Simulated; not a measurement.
# The (110) face of zinc-blende SiC (16-atom slab): surface electronic structure, part 4 of 4

Aim: the bands that angle-resolved photoemission would see on the (110) face of zinc-blende SiC (16-atom slab), and the vacuum level.

DFT, PBE, plane-wave PAW, default files, scalar-relativistic.

So far, gap on the k-mesh (eV): step 2 (the crystal that the slab is cut from) 1.36.

### 4. Bands by layer (continued)

Regions along c: top from 15.0 to 21.3 Å, middle from 9.6 to 14.2 Å.

States with weight above 0.08 nearest the zero at X of the zone, within the window kept, -7.7 to 1.8 eV (levels that the program groups as degenerate share a row):

```
E (eV)  weight, total  weight, top  weight, middle
 -5.34           2.00         0.58            0.68
 -3.95           2.00         0.46            0.81
 -2.45           2.00         0.68            0.41
 -2.29           2.00         0.48            0.77
 -2.25           2.00         0.55            0.82
 -2.06           2.00         0.46            0.75
 -1.93           2.00         0.58            0.62
 -1.72           2.00         0.22            1.21
 -1.62           2.00         0.19            1.10
 -0.44           2.00         0.87            0.14
```

States with weight above 0.08 nearest the zero at Γ of the zone, within the window kept, -7.7 to 1.8 eV (levels that the program groups as degenerate share a row):

```
E (eV)  weight, total  weight, top  weight, middle
 -2.13           1.00         0.21            0.40
 -1.56           1.00         0.18            0.55
 -1.48           1.00         0.29            0.26
 -1.46           1.00         0.18            0.49
 -1.03           1.00         0.35            0.28
 -0.68           1.00         0.24            0.30
 -0.51           1.00         0.07            0.67
 -0.44           1.00         0.39            0.14
 -0.25           1.00         0.33            0.24
  1.37           1.00         0.20            0.46
```

States with weight above 0.08 nearest the zero at Y of the zone, within the window kept, -7.7 to 1.8 eV (levels that the program groups as degenerate share a row):

```
E (eV)  weight, total  weight, top  weight, middle
 -4.84           2.00         0.64            0.54
 -4.43           2.00         0.30            1.06
 -3.97           2.00         0.31            1.04
 -3.74           2.00         0.28            1.18
 -3.47           2.00         0.37            0.90
 -2.93           2.00         0.71            0.33
 -2.31           2.00         0.52            0.74
 -0.28           2.00         0.90            0.12
  0.39           2.00         0.78            0.33
  1.78           2.00         0.30            1.05
```

States with weight above 0.08 nearest the zero at S of the zone, within the window kept, -7.7 to 1.8 eV (levels that the program groups as degenerate share a row):

```
E (eV)  weight, total  weight, top  weight, middle
 -7.38           2.00         0.39            0.88
 -5.24           2.00         0.28            1.12
 -4.76           2.00         0.40            0.89
 -3.98           2.00         0.56            0.51
 -3.50           2.00         0.60            0.54
 -2.65           2.00         0.52            0.80
 -2.34           2.00         0.49            0.81
 -1.73           2.00         0.35            0.98
  0.00           2.00         0.85            0.15
  1.72           2.00         0.89            0.09
```

The largest force component on a free atom is 0.024 eV/Å, so the atoms are at rest for these settings too.

### 5. Core levels by total-energy differences

System of this step: SiC. The cell holds 32 atoms: 16 C and 16 Si. Cell: a = 4.358 Å, b = 6.163 Å, c = 23.785 Å, α = 90.0°, β = 90.0°, γ = 90.0°. It derives from SiC. How the cell was made: stoichiometric; both faces alike. Regions: L1, 4 atoms (2 Si and 2 C); L2, 4 atoms (2 Si and 2 C); L3, 4 atoms (2 Si and 2 C); mid, 8 atoms (4 C and 4 Si); rest, 12 atoms (6 C and 6 Si). Vacuum lies along c.

XPS shifts tell sites apart. Each chosen atom gets a core hole in a self-consistent pass of its own, in a cell repeated 1×2×1 to part the hole from its images.

input.yaml

```yaml
crystal:
  lattice:
    - [4.358, 0.0, 0.0]
    - [0.0, 6.1631427048, 0.0]
    - [0.0, 0.0, 23.7854997334]
  atoms:
    - { symbol: C_h, position: [0.7537462506, 0.25, 0.7279634967] }
    - { symbol: C, position: [0.7537462506, 0.75, 0.7279634967] }
    - { symbol: Si_h, position: [0.950485807, 0.0, 0.7175630593] }
    - { symbol: Si, position: [0.950485807, 0.5, 0.7175630593] }
    - { symbol: C_h, position: [0.2551906501, 0.0, 0.6633354744] }
    - { symbol: C, position: [0.2551906501, 0.5, 0.6633354744] }
    - { symbol: Si_h, position: [0.5005531299, 0.25, 0.6650096848] }
    - { symbol: Si, position: [0.5005531299, 0.75, 0.6650096848] }
    - { symbol: C_h, position: [0.7468210596, 0.25, 0.5977002731] }
    - { symbol: C, position: [0.7468210596, 0.75, 0.5977002731] }
    - { symbol: Si_h, position: [0.9977190779, 0.0, 0.597107442] }
    - { symbol: Si, position: [0.9977190779, 0.5, 0.597107442] }
    - { symbol: C_h, position: [0.25, 0.0, 0.53238918] }
    - { symbol: C, position: [0.25, 0.5, 0.53238918] }
    - { symbol: Si, position: [0.5, 0.25, 0.53238918] }
    - { symbol: Si, position: [0.5, 0.75, 0.53238918] }
    - { symbol: Si, position: [1.0, 0.0, 0.46761082] }
    - { symbol: Si, position: [1.0, 0.5, 0.46761082] }
    - { symbol: C, position: [0.75, 0.25, 0.46761082] }
    - { symbol: C, position: [0.75, 0.75, 0.46761082] }
    - { symbol: C, position: [0.2468210596, 0.0, 0.4022997269] }
    - { symbol: C, position: [0.2468210596, 0.5, 0.4022997269] }
    - { symbol: Si, position: [0.4977190779, 0.25, 0.402892558] }
    - { symbol: Si, position: [0.4977190779, 0.75, 0.402892558] }
    - { symbol: C, position: [0.7551906501, 0.25, 0.3366645256] }
    - { symbol: C, position: [0.7551906501, 0.75, 0.3366645256] }
    - { symbol: Si, position: [1.0005531299, 0.0, 0.3349903152] }
    - { symbol: Si, position: [1.0005531299, 0.5, 0.3349903152] }
    - { symbol: C, position: [0.2537462506, 0.0, 0.2720365033] }
    - { symbol: C, position: [0.2537462506, 0.5, 0.2720365033] }
    - { symbol: Si, position: [0.450485807, 0.25, 0.2824369407] }
    - { symbol: Si, position: [0.450485807, 0.75, 0.2824369407] }
kpoints:
  mp_grid: { grid: [10, 6, 1] }
scf:
  occupations: { method: fermi_dirac, width: 0.05 }
  n_extra_bands: 13
hamiltonian:
  xc: pbe
  pseudopotentials: { kind: paw }
output:
  forces: true
  write_potential: true
  volumetric_format: []
  core_levels:
    shells: { C_h: "1s", Si_h: "2p" }
    counted_from: conduction_bottom
    add_spin: always
```

Run with:

```
> dft run input.yaml --threads 4 --pin off --max-ram 14336MiB --backend cpu --events-out ev --progress --plain --runs-dir out
```

Numbers of over 12 decimals in the logs are rounded to 6 here.

Log:

```text
[...]
Crystal: 32 atoms, lattice volume = 638.854 Å³
Basis set: ecut = 420 eV, 12517 PW (Γ), exchange–correlation on 60×90×320 points (8 copies of the dense FFT grid, shifted against one another)
Bands: 77, of which v1, the nominal top of the filled ones, is band 64 counted from 1 (63 counted from 0)
Symmetry: 1 space group operations
[...]
k-points: 32 of 60 (time reversal used)
[...]
SCF iter   1: F=—  HF=-14184.705911 eV  |F-HF|=—  |Δ(HF+E_count)|=         —  Δρ=4.27e-3  dr2=1.55e-1  ethr=1.77e-3  ⟨swp⟩=9.7  Hψ=15356  notcnv=0  defer=41
[...]
SCF iter   8: F=-14184.676065 eV  HF=-14184.676065 eV  |F-HF|=5.08e-9  |Δ(HF+E_count)|=   8.78e-8  Δρ=1.62e-6  dr2=2.01e-8  ethr=7.81e-11  ⟨swp⟩=25.2  Hψ=26135  notcnv=0
SCF 1 converged in 8 iterations: F = -14184.676065 eV  dr2 = 2.01e-8
[...]
── core hole 1/7: 1s of C_h 0 ──
── 1s of C_h 0: 281.386 eV over the cell without the hole, in 18 iterations ──
── core hole 2/7: 2p of Si_h 2 ──
── 2p of Si_h 2: 99.685 eV over the cell without the hole, in 20 iterations ──
── core hole 3/7: 1s of C_h 4 ──
── 1s of C_h 4: 282.169 eV over the cell without the hole, in 19 iterations ──
── core hole 4/7: 2p of Si_h 6 ──
── 2p of Si_h 6: 100.299 eV over the cell without the hole, in 16 iterations ──
── core hole 5/7: 1s of C_h 8 ──
── 1s of C_h 8: 282.218 eV over the cell without the hole, in 14 iterations ──
── core hole 6/7: 2p of Si_h 10 ──
── 2p of Si_h 10: 100.537 eV over the cell without the hole, in 13 iterations ──
── core hole 7/7: 1s of C_h 12 ──
── 1s of C_h 12: 282.331 eV over the cell without the hole, in 14 iterations ──
SCF converged after 8 iterations
Free energy (F): -14184.676065 eV
[...]
Internal energy: -14184.674086 eV  (E = F + TS)
E sigma→0 (E₀):  -14184.675075 eV
Entropy (-TS):   -0.001979 eV (-0.062 meV/atom)
Fermi energy:    2.704563 eV
[...]
--- Forces (eV/Å), atoms counted from 1 ---
  atom   1  C_h      0.02429991    -0.00000020     0.01297143
  atom   2  C        0.02429765     0.00000018     0.01297418
  atom   3  Si_h     0.00534353     0.00000286    -0.00606314
  atom   4  Si       0.00534397    -0.00000282    -0.00606335
  atom   5  C_h     -0.00202008     0.00000089     0.01193674
  atom   6  C       -0.00201986    -0.00000083     0.01193721
  atom   7  Si_h    -0.01641808     0.00000024    -0.00765053
  atom   8  Si      -0.01641999    -0.00000027    -0.00765167
  atom   9  C_h     -0.00823987    -0.00000032    -0.00196986
  atom  10  C       -0.00824034     0.00000029    -0.00197036
  atom  11  Si_h     0.00395603     0.00000042    -0.00349467
  atom  12  Si       0.00395585    -0.00000039    -0.00349432
  atom  13  C_h     -0.01109174     0.00000014     0.11535175
  atom  14  C       -0.01109078     0.00000000     0.11535184
  atom  15  Si       0.00417801    -0.00000012     0.17812955
  atom  16  Si       0.00417794     0.00000009     0.17812904
  atom  17  Si       0.00417699    -0.00000013    -0.17814118
  atom  18  Si       0.00417707     0.00000012    -0.17814185
  atom  19  C       -0.01109241    -0.00000018    -0.11534031
  atom  20  C       -0.01109252     0.00000025    -0.11534042
  atom  21  C       -0.00824136     0.00000003     0.00198728
  atom  22  C       -0.00823981    -0.00000009     0.00198726
  atom  23  Si       0.00395883     0.00000058     0.00348084
  atom  24  Si       0.00395942    -0.00000054     0.00348060
  atom  25  C       -0.00202056     0.00000028    -0.01191712
  atom  26  C       -0.00202058    -0.00000022    -0.01191660
  atom  27  Si      -0.01642565    -0.00000045     0.00764463
  atom  28  Si      -0.01642497     0.00000043     0.00764414
  atom  29  C        0.02428716     0.00000088    -0.01297020
  atom  30  C        0.02428948    -0.00000089    -0.01297000
  atom  31  Si       0.00535429     0.00000182     0.00606449
  atom  32  Si       0.00535517    -0.00000180     0.00606498
  max |Σ_I F_I| component: 4.04e-5 eV/Å
--- Band table (eV; the first three rows and the last of 32) ---
  k-point 0: bands = [... 60 lower, 2.0261, 2.1839, 2.1839, 2.2111, 2.8552, 2.8553, 3.8289, 4.2394, ... 9 higher]
  k-point 1: bands = [... 60 lower, 1.9074, 1.9868, 2.0105, 2.1213, 3.1875, 3.4001, 4.2524, 4.2704, ... 9 higher]
  k-point 2: bands = [... 60 lower, 1.7257, 1.7863, 1.9128, 1.9170, 3.9496, 4.1957, 4.7954, 4.8959, ... 9 higher]
  k-point 31: bands = [... 60 lower, 2.3036, 2.3036, 2.3036, 2.3036, 4.6919, 4.6919, 4.6919, 4.6919, ... 9 higher]
--- Core levels from the conduction bottom, as differences alone (as output.core_levels.counted_from types it; a hole's nearest image at 4.4 Å) ---
  the holes have spin, as output.core_levels.add_spin types it
  atom         alike  shell      binding/eV   shift/eV difference/eV images/eV   SCF
  C_h 0            1     1s               –     +0.000       281.386         –    18
  Si_h 2           1     2p               –     +0.000        99.685         –    20
  C_h 4            1     1s               –     +0.783       282.169         –    19
  Si_h 6           1     2p               –     +0.614       100.299         –    16
  C_h 8            1     1s               –     +0.832       282.218         –    14
  Si_h 10          1     2p               –     +0.852       100.537         –    13
  C_h 12           1     1s               –     +0.945       282.331         –    14
  the dataset of C_h with a 1s hole: scattering error 0.003 eV (0.001 eV in the local channel); free atom: scalar-relativistic, large and small components
  the dataset of Si_h with a 2p hole: scattering error 0.000 eV (0.000 eV in the local channel); free atom: scalar-relativistic, large and small components
  the two lines of Si_h's 2p: 2p1/2 +0.408 eV and 2p3/2 -0.204 eV off its levels, 1 : 2 in strength
```

Wall time 37 min (4 threads of Intel Xeon at 2.50GHz (Skylake/Cascade Lake), shared host); peak memory 3.1 GiB.

This step gave:

```yaml
free_energy: -14184.6761 eV
energy_at_zero_smearing: -14184.6751 eV
smearing_term_ts: 0.001979 eV
symmetry_operations: 1
```

Levels are total-energy differences with one electron taken from the core. The electron stays in the lowest empty state, so these are excitation energies, not binding energies. The hole's nearest image is 4.4 Å away.

```
atom   region  shell  level (eV)  shift (eV)     j lines (eV)  doubts
  C1  layer 1     1s      281.39       -0.95                -       -
 Si3  layer 1     2p       99.69       -0.85   100.09 / 99.48       -
  C5  layer 2     1s      282.17       -0.16                -       -
 Si7  layer 2     2p      100.30       -0.24  100.71 / 100.09       -
  C9  layer 3     1s      282.22       -0.11                -       -
Si11  layer 3     2p      100.54       +0.00  100.94 / 100.33       -
 C13   middle     1s      282.33       +0.00                -       -
```

Levels of p, d and f shells are means over their two j lines, weighted by degeneracy; the splitting comes from the atom's own solve. Shifts count from the last listed atom of each element. With the electron kept in the cell, its attraction to the hole differs by site and enters these shifts.

The C 1s lines of the listed atoms alone (other atoms of the cell aren't counted), as Gaussians 0.8 eV wide, no depth weighting. Intensity against C 1s level; read off at these points:

```
C 1s level (eV)  intensity (%)
         280.00        0.00818
         280.10         0.0260
         280.20         0.0759
         280.30          0.203
         280.40          0.498
         280.50           1.12
         280.60           2.31
         280.70           4.38
         280.80           7.60
         280.90           12.1
         281.00           17.7
         281.10           24.0
         281.20           29.9
         281.30           34.9
         281.40           38.7
         281.50           41.8
         281.60           45.4
         281.70           51.2
         281.80           60.1
         281.90           71.8
         282.00           84.3
         282.10           94.6
         282.20           99.8
         282.23          100.0
         282.30           97.8
         282.40           88.7
         282.50           74.3
         282.60           57.3
         282.70           40.7
         282.80           26.6
         282.90           16.0
         283.00           8.87
         283.10           4.52
         283.20           2.12
         283.30          0.915
         283.40          0.363
         283.50          0.132
         283.60         0.0445
         283.70         0.0137
         283.80        0.00391
```

The Si 2p lines of the listed atoms alone (other atoms of the cell aren't counted), as Gaussians 0.8 eV wide, no depth weighting. Intensity against Si 2p level; read off at these points:

```
Si 2p level (eV)  intensity (%)
            98.0        0.00280
            98.2         0.0307
            98.4          0.238
            98.6           1.30
            98.8           5.06
            99.0           14.1
            99.2           28.5
            99.4           44.2
            99.6           58.4
            99.8           74.2
           100.0           91.4
           100.2          100.0
           100.4           92.7
           100.6           75.1
           100.8           56.1
           101.0           38.4
           101.2           22.4
           101.4           10.3
           101.6           3.54
           101.8          0.897
           102.0          0.164
           102.2         0.0215
           102.4        0.00202
```

### 6. Outcome

* ionisation potential: 5.54 eV
* electron affinity (Kohn–Sham): 5.15 eV
* states held at the top: -0.28 eV at Y (45 % on each face); 1.72 eV at S (45 % on each face)
* C core shifts among the listed atoms, from the last listed one: -0.95 to +0.00 eV
* Si core shifts among the listed atoms, from the last listed one: -0.85 to +0.00 eV

What this shows: The valence top of the (110) face of zinc-blende SiC (16-atom slab) lies 5.54 eV below the vacuum and the lowest empty level 5.15 eV. The gap on the path is indirect, from S to Y. 2 levels of weight over 0.3 between −3.0 and 1.8 eV at the labelled points keep to the outer layers (over 36 % in the top region, under 6 % in the middle), as surface states do; of these the nearest to the zero is at -0.28 eV (Y). Core shifts: C -0.95 to +0.00 eV; Si -0.85 to +0.00 eV. Among the sites run, the most bound C 1s level is that of C13 (middle), bonded to 4 Si; the least bound, 0.95 eV shallower, that of C1 (layer 1), bonded to 3 Si. Electronegativity alone would give the other order, so something outweighs it here, such as the screening of the hole. Among the sites run, the most bound Si 2p level is that of Si11 (layer 3), bonded to 4 C; the least bound, 0.85 eV shallower, that of Si3 (layer 1), bonded to 3 C. That is the order that electronegative neighbours give as a rule, though screening of the hole enters too. These are excitation energies with the electron kept in the cell, so its attraction to the hole, which differs by site, enters the order. At 21.2 eV the valence spectrum has its highest listed peaks within 10.8 eV at 0.3 eV (C 2p), 2.8 eV (C 2p), 3.7 eV (C 2p) and 7.5 eV (C 2p). At 1486.7 eV the valence spectrum has its highest listed peaks within 13 eV at 3.0 eV (mixed, Si 3p leading), 3.8 eV (mixed, Si 3p leading), 5.5 eV (mixed, Si 3s leading), 7.5 eV (Si 3s) and 11.9 eV (C 2s). The shell named is the one with most of the intensity, cross sections included, not always the one with most states there. In the main run, from 1486.7 eV towards hard X-rays the Si 3s share grows by 20 points, as its cross section falls more slowly with photon energy than those of the shells it gains on. The slab's own atoms span 10.8 Å, so bulk bands appear as a few quantum-well levels, and states of the two faces can mix. The affinity uses the Kohn–Sham gap, which is too small, so the true affinity is lower and the true ionisation potential usually higher.

[Logs are printed without paths, hosts, clocks, repeated set-up lines and the standing remarks that a program may print on its own settings, such as how far it seeks lower states.]

[Hosts, paths, dates, database ids (printed as entryN), source tags and the programs' standing remarks are cut or masked in the printed files.]

[Maps of the electrostatic potential energy from the program leave out the sawtooth potential of an applied field or a dipole correction, so their vacuum need not be flat; work functions include it.]
